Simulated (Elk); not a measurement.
# Fe2B: which magnetic order is lowest, part 2 of 2

Does Fe2B prefer parallel or opposed moments, or none?

Elk 11.2.3 (patched build); PBE; all-electron APW+lo, Dirac cores, scalar-relativistic bands.

So far. Step 2 (Start 1: ferro ++++): After 22 cycles the largest moment stands at 1.96 μB.

The database entry behind the starting cell differs from later determinations by our own check (0.1 to 0.3 % short, probably kX units), so it need not match the best structure at ambient conditions.

## 3. Order 2, typed as antiferro ++--

Reversing part of the moments tests the sign of the couplings between them.

elk.in reads:

```
tasks
  0

xctype
  20

rgkmax
  7.0

nempty
  8

swidth
  0.003675

reducebf
  0.5

epsengy
  1e-05

maxscl
  100

lmaxi
  3

spinpol
  .true.

sppath
  './'

avec
  -4.81785675473 4.81785675473 4.00621938421
  4.81785675473 -4.81785675473 4.00621938421
  4.81785675473 4.81785675473 -4.00621938421

atoms
  2
  'Fe.in'
  4
  0.1670000000 0.6670000000 0.8340000000   0.000000 0.000000 -0.140000
  0.3330000000 0.1670000000 0.5000000000   0.000000 0.000000 -0.140000
  0.8330000000 0.3330000000 0.1660000000   0.000000 0.000000 0.140000
  0.6670000000 0.8330000000 0.5000000000   0.000000 0.000000 0.140000
  'B.in'
  2
  0.7500000000 0.7500000000 0.0000000000   0.000000 0.000000 0.000000
  0.2500000000 0.2500000000 0.0000000000   0.000000 0.000000 0.000000

ngridk
  12 12 12
```

Launch:

```bash
OMP_NUM_THREADS=4 elk
```

Numbers of over 12 decimals in the logs are rounded to 6 here.

Log:

```text
Warning(init1): few empty states an atom for a second variation :    8.000000000
 they are its basis, with spin, DFT+U, afieldc (12 by default), in Hartree-Fock and RDMFT; 30 and more for pressures

--- INFO.OUT ---
┌─────────────────────────┐
│ Elk code version 11.2.3 │
└─────────────────────────┘

All units are atomic (Hartree, Bohr, etc.)

┌─────────────────────────────────────────────────┐
│ Ground-state run starting from atomic densities │
└─────────────────────────────────────────────────┘

Lattice vectors :
  -4.817856755       4.817856755       4.006219384
   4.817856755      -4.817856755       4.006219384
   4.817856755       4.817856755      -4.006219384

Species : 1 (Fe)
 parameters loaded from : Fe.in
 name : iron
 nuclear charge    :   -26.00000000
 electronic charge :    26.00000000
 atomic mass :    101799.2075
 muffin-tin radius :    2.250701774
 number of radial points in muffin-tin :    993
 inner part over the whole radius :   0.9928767317E-02
 number on inner part of muffin-tin    :    699
 approximate nuclear radius :   0.7160107270E-04
 number of mesh points to nuclear radius :    333
 atomic positions (lattice), magnetic fields (Cartesian) :
  1 :  -0.33300000  0.16700000 -0.16600000    0.00000000  0.00000000 -0.14000000
  2 :  -0.16700000 -0.33300000  0.50000000    0.00000000  0.00000000 -0.14000000
  3 :   0.33300000 -0.16700000  0.16600000    0.00000000  0.00000000  0.14000000
  4 :   0.16700000  0.33300000  0.50000000    0.00000000  0.00000000  0.14000000

Species : 2 (B)
 parameters loaded from : B.in
 name : boron
 nuclear charge    :   -5.000000000
 electronic charge :    5.000000000
 atomic mass :    19707.24742
 muffin-tin radius :    1.800000000
 number of radial points in muffin-tin :    593
 inner part over the whole radius :   0.9957276294E-02
 number on inner part of muffin-tin    :    405
 approximate nuclear radius :   0.4534157419E-04
 number of mesh points to nuclear radius :    161
 atomic positions (lattice), magnetic fields (Cartesian) :
  1 :   0.25000000  0.25000000  0.00000000    0.00000000  0.00000000  0.00000000
  2 :  -0.25000000 -0.25000000  0.00000000    0.00000000  0.00000000  0.00000000

Total number of atoms per unit cell :    6
Total muffin-tin volume :    239.8884380
 ratio of muffin-tin to unit cell volume :   0.6449214631

Spin treatment :
 spin-polarised
 global magnetic field (Cartesian) :    0.000000000       0.000000000       0.000000000
 collinear magnetisation in z-direction

Number of Bravais lattice symmetries :   16
Number of crystal symmetries         :    8
Crystal has inversion symmetry
Real symmetric eigensolver will be used

k-point grid :     12    12    12
k-point offset :    0.000000000       0.000000000       0.000000000
k-point set is reduced with full crystal symmetry group
Total number of k-points :      280

Muffin-tin radius times maximum |G+k| :    7.000000000
 using average radius
Maximum |G+k| for APW functions       :    3.332590881
Maximum (1/2)|G+k|²                   :    5.553080991
Maximum |G| for potential and density :    12.00000000
Constant for pseudocharge density :    7
 order of it for each species :   14  14
 order of it for pair densities of each species (exact exchange by exxq0 0: 14) :   11   5
Radial integration step length :    1

G-vector grid sizes :     32    32    32
Number of G-vectors :    10871

Maximum angular momentum used for
 APW functions            :    8
 outer part of muffin-tin :    6
 inner part of muffin-tin :    3

Number of empty states         :     48
Total number of valence states :    168
Total number of core states    :     44

Third-order local-orbitals added for an l without core states : T
Total number of local-orbitals :    106

Exchange-correlation functional :     20     0     0
 Perdew-Burke-Ernzerhof, Phys. Rev. Lett. 77, 3865 (1996)
 gradient requirement :    1
 generalised gradient approximation (GGA)

Smearing type :    3
 Fermi-Dirac
Smearing width :   0.3675000000E-02
Effective electronic temperature (K) :    1160.473216

Mixing type :    3
 Broyden mixing, J. Phys. A: Math. Gen. 17, L317 (1984)

Kohn-Sham potential initialised from atomic data

┌──────────────────────────────┐
│ Self-consistent loop started │
└──────────────────────────────┘

┌─────────────────┐
│ Loop number : 1 │
└─────────────────┘

Energies :
 Fermi                       :     0.302553
 sum of occupied eigenvalues :     -2972.5574867520
 electron kinetic            :      5195.6074967980
 core electron kinetic       :      4642.4932902881
 Coulomb                     :     -10106.401186972
 Coulomb potential           :     -7882.7060378674
 nuclear-nuclear             :     -915.47154428975
 electron-nuclear            :     -10533.104677111
 Hartree                     :      1342.1750344288
 Madelung                    :     -6165.0481680380
 xc potential                :     -285.02761409264
 xc effective B-field        :    -0.353862
 external B-field            :      0.000000
 exchange                    :     -225.52507325543
 correlation                 :     -5.234020
 electron entropic           :    -0.68680105970432E-02
 total energy                :     -5141.5596509990
 (external B-field energy excluded from total)

Density of states at Fermi energy :    152.8032132
 (states/Hartree/unit cell)

Estimated indirect band gap :   0.6456443452E-04
 from k-point 136 to k-point 211
Estimated direct band gap   :   0.1675264336E-02
 at k-point 136

Charges :
 core                        :    44.00000000
 valence                     :    70.00000000
 interstitial                :    6.783136568
 muffin-tins (core leakage)
  species : 1 (Fe)
   atom 1                    :    24.62887186     ( -0.2221172384E-06)
   atom 2                    :    24.62887186     ( -0.2221172384E-06)
   atom 3                    :    24.62887186     ( -0.2221172384E-06)
   atom 4                    :    24.62887186     ( -0.2221172384E-06)
  species : 2 (B)
   atom 1                    :    4.350688001     (  0.6907579947E-04)
   atom 2                    :    4.350688001     (  0.6907579947E-04)
 total in muffin-tins        :    107.2168634
 total calculated charge     :    113.9992819
 total charge                :    114.0000000
 error                       :   0.7181222399E-03

Moments :
 interstitial                :   0.2186383769E-16
 muffin-tins
  species : 1 (Fe)
   atom 1                    :    2.107152846
   atom 2                    :    2.107152846
   atom 3                    :   -2.107152846
   atom 4                    :   -2.107152846
  species : 2 (B)
   atom 1                    :   0.2037850945E-21
   atom 2                    :  -0.2037850945E-21
 total in muffin-tins        :   0.8881784197E-15
 total moment                :   0.9100422574E-15

[... earlier loops left out ...]

┌──────────────────┐
│ Loop number : 33 │
└──────────────────┘

Energies :
 Fermi                       :     0.379221
 sum of occupied eigenvalues :     -2963.7140366758
 electron kinetic            :      5209.2591302351
 core electron kinetic       :      4642.3771601952
 Coulomb                     :     -10118.373851876
 Coulomb potential           :     -7872.1646998693
 nuclear-nuclear             :     -915.47154428975
 electron-nuclear            :     -10567.884745733
 Hartree                     :      1364.9824381470
 Madelung                    :     -6182.2915019412
 xc potential                :     -300.73973149346
 xc effective B-field        :    -0.68737250880917E-01
 external B-field            :      0.000000
 exchange                    :     -226.56859554834
 correlation                 :     -5.255698
 electron entropic           :    -0.13115456679772E-01
 total energy                :     -5140.9521303694
 (external B-field energy excluded from total)

Density of states at Fermi energy :    299.9983766
 (states/Hartree/unit cell)

Estimated indirect band gap :   0.1234485928E-03
 from k-point 63 to k-point 231
Estimated direct band gap   :   0.1734764880E-02
 at k-point 47

Charges :
 core                        :    44.00000000
 valence                     :    70.00000000
 interstitial                :    6.327920173
 muffin-tins (core leakage)
  species : 1 (Fe)
   atom 1                    :    24.92574645     ( -0.2221172721E-06)
   atom 2                    :    24.92574645     ( -0.2221172721E-06)
   atom 3                    :    24.92574645     ( -0.2221172721E-06)
   atom 4                    :    24.92574645     ( -0.2221172721E-06)
  species : 2 (B)
   atom 1                    :    3.984547018     (  0.6833431721E-04)
   atom 2                    :    3.984547018     (  0.6833431721E-04)
 total in muffin-tins        :    107.6720798
 total calculated charge     :    113.9992302
 total charge                :    114.0000000
 error                       :   0.7697758165E-03

Moments :
 interstitial                :   0.1345790412E-16
 muffin-tins
  species : 1 (Fe)
   atom 1                    :   0.9197966833
   atom 2                    :   0.9197966833
   atom 3                    :  -0.9197966833
   atom 4                    :  -0.9197966833
  species : 2 (B)
   atom 1                    :  -0.9826830823E-21
   atom 2                    :   0.9826830823E-21
 total in muffin-tins        :   0.4440892099E-15
 total moment                :   0.4575471140E-15

┌──────────────────────────────┐
│ Self-consistent loop stopped │
└──────────────────────────────┘

Wrote STATE.OUT
```

It took 51 min on 4 threads of Arm Neoverse V2, shared host; peak memory 0.71 GiB.

Spin moment in the muffin-tin sphere by atom:

```tsv
atom	spin moment in the muffin-tin sphere (μB)
Fe1	0.920
Fe2	0.920
Fe3	-0.920
Fe4	-0.920
B5	0.000
B6	0.000
```

Read from the output:

```
density of states at the Fermi level : 11.02 states/eV/cell
moment between the spheres           : 0 μB
magnetization                        : 0 μB
final state                          : antiferromagnetic
```

It lies 189 meV a seeded atom over the first start, and its largest moment is 0.920 μB against 1.96 μB.

## 4. Run 3 (no spin polarisation)

A run without seeds gives the energy of the state without moments.

elk.in reads:

```
tasks
  0

xctype
  20

rgkmax
  7.0

nempty
  8

swidth
  0.003675

epsengy
  1e-05

maxscl
  100

lmaxi
  3

sppath
  './'

avec
  -4.81785675473 4.81785675473 4.00621938421
  4.81785675473 -4.81785675473 4.00621938421
  4.81785675473 4.81785675473 -4.00621938421

atoms
  2
  'Fe.in'
  4
  0.1670000000 0.6670000000 0.8340000000   0.000000 0.000000 0.000000
  0.3330000000 0.1670000000 0.5000000000   0.000000 0.000000 0.000000
  0.8330000000 0.3330000000 0.1660000000   0.000000 0.000000 0.000000
  0.6670000000 0.8330000000 0.5000000000   0.000000 0.000000 0.000000
  'B.in'
  2
  0.7500000000 0.7500000000 0.0000000000   0.000000 0.000000 0.000000
  0.2500000000 0.2500000000 0.0000000000   0.000000 0.000000 0.000000

ngridk
  12 12 12
```

Launch:

```bash
OMP_NUM_THREADS=4 elk
```

Log:

```text
┌─────────────────────────┐
│ Elk code version 11.2.3 │
└─────────────────────────┘

All units are atomic (Hartree, Bohr, etc.)

┌─────────────────────────────────────────────────┐
│ Ground-state run starting from atomic densities │
└─────────────────────────────────────────────────┘

Lattice vectors :
  -4.817856755       4.817856755       4.006219384
   4.817856755      -4.817856755       4.006219384
   4.817856755       4.817856755      -4.006219384

Species : 1 (Fe)
 muffin-tin radius :    2.250701774
[...]
atom 3                    :    24.92836299     ( -0.2221177393E-06)
   atom 4                    :    24.92836299     ( -0.2221177393E-06)
  species : 2 (B)
   atom 1                    :    3.980010210     (  0.6826735161E-04)
   atom 2                    :    3.980010210     (  0.6826735161E-04)
 total in muffin-tins        :    107.6734724
 total calculated charge     :    113.9992157
 total charge                :    114.0000000
 error                       :   0.7843207634E-03

┌──────────────────────────────┐
│ Self-consistent loop stopped │
└──────────────────────────────┘

Wrote STATE.OUT

[key lines of the parts left out:]
total energy                :     -5140.9515592978
```

Wall time 1.7 min (4 threads); peak memory 0.27 GiB.

Read from the output:

- density of states at the Fermi level: 12.10 states/eV/cell
- final state: non-magnetic (no spin polarisation)

It lies 193 meV a seeded atom over the first start.

## 5. Ranking

These are free energies at a smearing of 0.1 eV, so its entropy term is in the differences. They are divided by the number of seeded atoms, so that cells of unlike size compare.

Orders:

```tsv
start	final state	typed order kept	energy over the lowest (meV a seeded atom)	largest sphere moment (μB)	net moment (μB a primitive cell)	DOS at the Fermi level (states/eV a primitive cell)	mesh matched	CPU time (s)
ferro ++++	ferromagnetic	yes	0	1.957	7.445	4.631	yes	4731
antiferro ++--	antiferromagnetic	yes	189.2	0.9198	0	11.02	yes	12113
no spin polarisation	non-magnetic	-	193.1	0	0	12.1	yes	410.2
```

## 6. Results

* lowest state found: ferromagnetic (typed ferro ++++)
* largest site moment: 1.96 μB
* next state: antiferromagnetic, 189 meV a seeded atom higher
* energy gained by spin polarisation: 193 meV a seeded atom

What this shows: The lowest state found is ferromagnetic, reached from the start ferro ++++, with moments up to 1.96 μB. The next state costs 189 meV a seeded atom. This is the lowest of 3 finished starts, no proof of the ground state. A measured saturation moment is set beside the cell's net spin moment, without the orbital part, divided by the number of magnetic atoms.

Calculation against experiment:

| quantity | measured | PBE |
| --- | --- | --- |
| moment (Fe) (μB) | 1.9 | 1.86 (-2.0 %) |

Measured values from arxiv:2104.13724 (2021).

**Verdict.** The moment is off by -2.0 %. No cell relaxation is part of this session.

[Logs and program files are shortened in this print: banners, set-up blocks, solver, clock and traceback lines can be left out without a mark of their own.]

[Logs are printed without paths, hosts, clocks, repeated set-up lines and the standing remarks that a program may print on its own settings, such as how far it seeks lower states.]

[Hosts, paths, dates, database ids (printed as entryN), source tags and the programs' standing remarks are cut or masked in the printed files.]

[Where a cell is said to come from a database of computed structures, the database is the Materials Project.]
